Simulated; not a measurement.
# The antisite P_Sn in SnP2O7 (P-1) at charge +1, part 2 of 2

Wanted: the geometry of P_Sn at charge +1 in SnP2O7 (P-1), and the states that it brings. We take a cell of 80 host atoms with 1 Sn taken out and 1 P put in.

Plane-wave PAW DFT, PBEsol; relaxation and single points of a defect supercell at fixed charge in a uniform background.

So far: The structure; Relaxing the atoms, PBEsol.

## Step 3: Levels and charges at this geometry

Level of this step: plane-wave PAW DFT, PBEsol; single point of a charged defect supercell on the structure relaxed with PBEsol.

Defect states can disperse in a cell of this size, so the energy is taken again at a 2×2×2 shifted mesh, on the relaxed structure. This run also reports how far each state near the gap is spread.

The sampling is now a 2×2×2 shifted mesh.

The input, qp1.point/input.yaml:

```yaml
crystal:
  checkpoint: "../qp1.relax.run"
  host: checkpoint
total_charge: 1
basis:
  ecutwfc: 420
  xc_grid: 2
hamiltonian:
  xc: pbesol
kpoints:
  mp_grid: { grid: [2, 2, 2], shift: [0.5, 0.5, 0.5] }
scf:
  occupations: { method: fermi_dirac, width: 0.01 }
  max_iter: 60
output:
  forces: true
  eigenvalues: true
  charged_corrections:
    epsilon: [2.8, 2.77, 2.75]
    static_epsilon: [[6.3, 0.2, -0.02], [0.2, 6.28, -0.03], [-0.02, -0.03, 6.1]]
    defect_position: [0.526739, 0.512292, 0.771622]
  eigenstates: { localisation: true }
  populations: true
  band_densities: [{ bands: [v1, v1] }, { bands: [c1, c1] }]
  write_density: true
  write_potential: true
  volumetric_format: npy
  elf: true
checkpoint:
  read: "../qp1.relax.run"
  write: "../qp1.point.run"
  compress: false
  write_wavefunctions: false
  write_every: 100000
```

The run is started by

```
dft run input.yaml --threads 4 --pin off --max-ram 7536MiB --backend cpu --events-out ev --progress --plain --runs-dir out
```

Numbers of over 12 decimals in the logs are rounded to 6 here.

The program printed:

```text
[...]
crystal.checkpoint: the structure is that of <dir>, a `relax` run, at its step 11: its result, under pbesol at a charge of 1 e; 80 atoms read, 0 with a starting moment; crystal.structure_sha256 for this input is
[...]
Crystal: 80 atoms, lattice volume = 1093.435 Å³
Basis set: ecut = 420 eV, 21345 PW (Γ), exchange–correlation on 192×144×144 points (8 copies of the dense FFT grid, shifted against one another)
Bands: 339, of which v1, the nominal top of the filled ones, is band 259 counted from 1 (258 counted from 0)
Symmetry: 1 space group operations
[...]
k-points: 4 of 8 (time reversal used)
[...]
Stability of the state it starts from, as read at its close in the unpolarized treatment: not read negative (Ritz values of 1 − χ₀K, real part plus size of imaginary part, from 1.0 to 1.2, by its mixing steps under no symmetry)
[...]
iter 1 solved again at ethr=1.88e-7 eV; its pass at ethr=3.10e-3 eV (dr2=9.75e-4 eV) is discarded
[...]
SCF iter   6: F=-85665.893203 eV  HF=-85665.893203 eV  |F-HF|=1.38e-8  |Δ(HF+E_count)|=   1.47e-7  Δρ=1.08e-6  dr2=1.17e-8  ethr=1.93e-11  ⟨swp⟩=15.2  Hψ=9878  notcnv=0
SCF 1 converged in 6 iterations: F = -85665.893203 eV  dr2 = 1.17e-8
[...]
SCF converged after 6 iterations
Free energy (F): -85665.893203 eV
[...]
Internal energy: -85665.893203 eV  (E = F + TS)
E sigma→0 (E₀):  -85665.893203 eV
Fermi energy:    4.990603 eV
[...]
--- Forces (eV/Å), atoms counted from 1 ---
  atom   1  Sn    -0.00273939    -0.00112761    -0.00860578
  atom   2  Sn     0.00154944     0.00083021    -0.00338363
  [... 5 atoms left out ...]
  atom   8  P     -0.00466167     0.00286623     0.00129664
  [... 2 atoms left out ...]
  atom  11  P     -0.00873369     0.00301690     0.00014036
  atom  12  P     -0.01213651    -0.00678771     0.00478853
  [... 7 atoms left out ...]
  atom  20  P     -0.01319213    -0.00070377     0.00706604
  [... 13 atoms left out ...]
  atom  34  O     -0.00227868     0.00947917    -0.00980747
  [... 12 atoms left out ...]
  atom  47  O      0.00177316    -0.02065082     0.01145257
  [... 5 atoms left out ...]
  atom  53  O     -0.01011292    -0.00931819     0.02109970
  [... 7 atoms left out ...]
  atom  61  O      0.00549522     0.00714172     0.00488399
  [... 14 atoms left out ...]
  atom  76  O      0.02140893     0.01803617    -0.02368520
  [... 3 atoms left out ...]
  atom  80  O     -0.00237945    -0.00090841    -0.00317335
  max |Σ_I F_I| component: 8.12e-6 eV/Å
--- Charged-cell corrections in eV (Makov–Payne, q = +1.000 e, ε = [2.800, 2.770, 2.750] of the electrons, [[6.300, 0.200, -0.020], [0.200, 6.280, -0.030], [-0.020, -0.030, 6.100]] with the ions) ---
[...]
F Makov-Payne    = n/a  (the rows are of the electrons' constant alone; dft place-levels tells what screens the charge)
[...]
--- Band table (eV) ---
[...]
[... further k-points left out ...]
--- Löwdin populations: 80 sites ---
  site symbol       q [e]
     0     Sn     12.1487
     1     Sn     12.1454
  [... 5 atoms left out ...]
     7      P      2.8933
  [... 2 atoms left out ...]
    10      P      2.7780
    11      P      2.7813
  [... 7 atoms left out ...]
    19      P      2.7727
  [... 13 atoms left out ...]
    33      O      6.7216
  [... 12 atoms left out ...]
    46      O      6.7120
  [... 5 atoms left out ...]
    52      O      6.7156
  [... 7 atoms left out ...]
    60      O      6.7189
  [... 14 atoms left out ...]
    75      O      6.7176
  [... 3 atoms left out ...]
    79      O      6.7107
  spilling = 0.014195 (of n_electrons = 518.000000)
--- Band densities, each state counted as filled ---
  window                                       electrons  max residual (eV)  cut levels
  bands: [v1, v1]                               2.000000             3.2e-9           0
  bands: [c1, c1]                               2.000000             1.2e-4           0
```

Wall time 2.6 min (4 threads of AMD EPYC 7R32 (Zen 2), shared host); peak memory 6 GiB.

Under PBEsol at a 2×2×2 shifted mesh the largest force component on this structure is 0.02 eV/Å.

From eigenstates.tsv, first k-point; energies on the run's zero. The participation number counts the atoms that a state is spread over, of 80; bands count from 0.

```
spin  band  energy (eV)  occupation  participation  largest share on  share
both   253        2.706        2.00           26.9               O64   0.08
both   254        2.739        2.00           21.1               O63   0.12
both   255        2.772        2.00           27.1               O41   0.09
both   256        2.815        2.00           25.5               O41   0.08
both   257        2.871        2.00           14.7               O78   0.14
both   258        2.934        2.00            8.7               O63   0.22
both   259        7.222        0.00            7.4               Sn5   0.32
both   260        7.481        0.00           27.6               Sn7   0.10
both   261        7.634        0.00           17.1               Sn7   0.19
both   262        7.714        0.00           16.4               Sn2   0.17
both   263        7.896        0.00           32.3                P8   0.10
```

Under PBEsol at the first k-point of a 2×2×2 shifted mesh, the highest filled state is spread over 9 of 80 atoms, and the lowest empty one, 4.29 eV above it, is spread over 7 of 80 atoms.

Valence electrons by atom (Löwdin), nearest atoms first, with the excess over far atoms of the same element, which can also hold differences between inequivalent host sites (the log counts sites from 0):

```
atom  distance from the centre (Å)  electrons  excess
  P8                          0.25      2.893   0.102
 O80                          1.56      6.711  -0.048
 O47                          1.61      6.712  -0.047
 O76                          1.61      6.718  -0.041
 O34                          1.85      6.722  -0.037
 O53                          1.88      6.716  -0.043
 O61                          1.90      6.719  -0.040
 P20                          2.99      2.773  -0.018
```

Smooth density of the highest filled band in the ab plane at fractional z = 0.772, through the centre, with atoms of Sn and P and O within 0.45 Å of it.

Values in units of 1e-2 Å⁻³, 13 rows by 16 columns, each cell a mean:
```
0.0 0.2 0.4 0.0 0.0 0.0 0.0 0.0 0.0 0.0 0.0 0.0 0.0 0.0 0.1 0.1
0.0 0.4 1.1 0.0 0.0 0.0 0.1 0.0 0.0 0.0 0.0 0.0 0.0 0.0 1.7 0.5
0.0 0.1 0.1 0.0 0.1 0.0 0.0 0.0 0.0 0.0 0.0 0.4 0.1 0.0 0.3 0.1
0.5 4.0 0.4 0.1 0.8 0.1 0.0 0.0 0.0 0.0 0.0 0.1 0.0 0.0 0.0 0.0
0.4 4.5 0.2 0.0 0.1 0.0 0.1 0.0 0.0 0.1 0.0 0.0 0.0 0.3 0.4 0.0
0.0 0.1 0.0 0.0 0.0 0.0 0.0 0.0 0.0 0.0 0.0 0.0 0.0 0.1 0.1 0.0
0.1 0.0 0.0 0.0 0.0 0.0 0.0 0.0 0.0 0.0 0.0 0.0 0.0 0.0 0.0 0.1
0.0 0.1 0.1 0.0 0.0 0.0 0.0 0.0 0.0 0.0 0.0 0.0 0.0 0.1 0.3 0.0
0.0 0.1 0.0 0.0 0.0 0.0 0.0 0.0 0.0 0.0 0.0 0.0 0.0 0.1 0.6 0.1
0.0 0.1 0.0 0.0 0.0 0.0 0.0 0.0 0.0 0.0 0.0 0.0 0.0 0.0 0.2 0.1
0.0 0.8 0.2 0.0 0.0 0.0 0.0 0.0 0.0 0.0 0.0 0.0 0.0 0.0 0.2 0.0
0.0 0.2 0.2 0.0 0.0 0.0 0.0 0.0 0.0 0.0 0.0 0.0 0.0 0.0 0.3 0.1
0.0 0.0 0.0 0.0 0.0 0.0 0.0 0.0 0.0 0.0 0.0 0.0 0.0 0.0 0.0 0.0
```
Columns run along a (13.6 Å), rows up along b (10.1 Å). Atoms in or near the plane, at fractional coordinates: Sn at (0.48, 0.99), Sn at (0.98, 0.49), Sn at (0.01, 0.00), P at (0.51, 0.50), P at (0.37, 0.31), P at (0.86, 0.79), O at (0.38, 0.82), O at (0.88, 0.33), O at (0.43, 0.63), O at (0.26, 0.73), O at (0.75, 0.29), O at (0.07, 0.66), O at (0.57, 0.15), O at (0.39, 0.15) and more.

Smooth density of the lowest empty band in the ab plane at fractional z = 0.772, through the centre, with atoms of Sn and P and O within 0.45 Å of it.

Ten even steps from '0' (-0.20 Å⁻³) to '9' (0.16 Å⁻³), each cell a mean:
```
56765555555555555555555555555555555677
88756655555555555555555555555555555567
66556655555555555555555555555555557865
55555555555555555555555555555555556865
55555555555555555555555555555556665555
55555555565555555555555555555555665555
55555555566555555555555555555555555555
55555555555555555555555555555555555555
55555555555555555555556555555555566555
55555555555555555555555555555555555555
55555555555555555566655555555555555555
55555555555555555555565555555555555555
55555555555555555555555555555555555555
55555555555555555555555555555555555555
55555555555555556655555555555555555555
55555555555555555555555555555555555555
55555665555555555555555555555555555555
55556665555555555555555555556555555555
55556665555555555555555555555555555555
55698555555555555555555555555555555555
66699655555555565555555555555555556656
87666555555555555555555555555555566567
56875555555555555555555555555555555677
02776555555555555555555555555555555685
```
Columns run along a (13.6 Å), rows up along b (10.1 Å). Atoms in or near the plane, at fractional coordinates: Sn at (0.48, 0.99), Sn at (0.98, 0.49), Sn at (0.01, 0.00), P at (0.51, 0.50), P at (0.37, 0.31), P at (0.86, 0.79), O at (0.38, 0.82), O at (0.88, 0.33), O at (0.43, 0.63), O at (0.26, 0.73), O at (0.75, 0.29), O at (0.07, 0.66), O at (0.57, 0.15), O at (0.39, 0.15) and more.

Electrostatic potential energy in the ab plane at fractional z = 0.772, through the centre, with atoms of Sn and P and O within 0.45 Å of it. With pseudopotentials it is smooth inside the atoms' cores, unlike the true potential.

Values in eV, 13 rows by 16 columns, each cell a mean:
```
 -4  -4   3  11  11  10   1  -6  -8   5  10  11  10  10   6  -6
  3   3  -6   8   9   4 -20   1   4   7   9   9   7   2 -22  -7
 10   5  -9  -2   2 -11 -23   6   9   5   1 -16 -22 -31 -22   4
  3 -17 -14 -22 -23 -21 -13   7   8  -7  -3  -7 -10 -25  -8   9
 -6 -25   4   2   1   2 -13   1  -4 -37  -2   9   8  -8 -15   4
 -8   4  10  10  10   9 -13 -17 -27 -10   8  10  11   3  -8  -7
 -3   3  10  11  11  10   6 -23 -38  -6   9  11  11  10   1   0
 -3   7   9  10   9   6  -9 -21  -9  -9   1   9  10   8  -5  -5
  8   8   4   3 -11 -21 -27 -18   8   2  -6   0   4  -5 -28   4
 10   1  -3   2  -9 -33 -18   7   9  -3 -26 -23 -11 -19  -9   8
  6 -30 -15   8   7  -9 -15   7  -3 -31  -3   2   5  -1  -1   7
 -7 -10   3  10  10  -6 -21  -5  -7  -9   8  10  10   7  -9  -3
  8  -5   9  11  11   9  -1   0  -4   3  10  11  11  11   6  -5
```
Columns run along a (13.6 Å; values clipped at the 3rd and 97th percentile), rows up along b (10.1 Å). Atoms in or near the plane, at fractional coordinates: Sn at (0.48, 0.99), Sn at (0.98, 0.49), Sn at (0.01, 0.00), P at (0.51, 0.50), P at (0.37, 0.31), P at (0.86, 0.79), O at (0.38, 0.82), O at (0.88, 0.33), O at (0.43, 0.63), O at (0.26, 0.73), O at (0.75, 0.29), O at (0.07, 0.66), O at (0.57, 0.15), O at (0.39, 0.15) and more.

## Step 4: What came out

| Quantity | Value |
| --- | --- |
| charge | +1 |
| total moment | none, the run has no spin polarisation |
| energy gained in the first finished relaxation of this state as set up | 6.98 eV, from the randomly displaced start |
| largest displacement from the ideal sites | 0.61 Å |
| neighbours of P8 | O 1.71, O 1.72, O 1.72, O 1.73, O 1.73, O 1.74 Å |
| move of P8 off its site | 0.25 Å |
| highest filled state at the first k-point | spread over 9 of 80 atoms |
| lowest empty state at the first k-point | 4.29 eV above it, spread over 7 of 80 atoms |

In words: At charge +1 the cell relaxes by 6.98 eV from its start (a figure that depends in part on that start) in its first finished relaxation; after the last one (PBEsol) atoms stand up to 0.61 Å from the ideal sites; at the first k-point the highest filled state is spread over 9 of 80 atoms and the lowest empty one lies 4.29 eV above it. The energy fell by 6.984 eV from the randomly displaced start; against the sites as typed, O40 ends farthest off, by 0.61 Å, once the mean shift is taken out. What this leaves open: PBEsol makes the gap too small and tends to spread out bound carriers; spin–orbit coupling, which can matter with heavy atoms, is left out.

[Logs are printed without paths, hosts, clocks, repeated set-up lines and the standing remarks that a program may print on its own settings, such as how far it seeks lower states.]

[Hosts, paths, dates, database ids (printed as entryN), source tags and the programs' standing remarks are cut or masked in the printed files.]

[A defect's name tells the site on which it was built; relaxed atoms can leave that site.]

[For some hosts the program warned that the k-mesh of the response run may be too coarse for force constants and the static dielectric constant; such warnings are not shown here.]
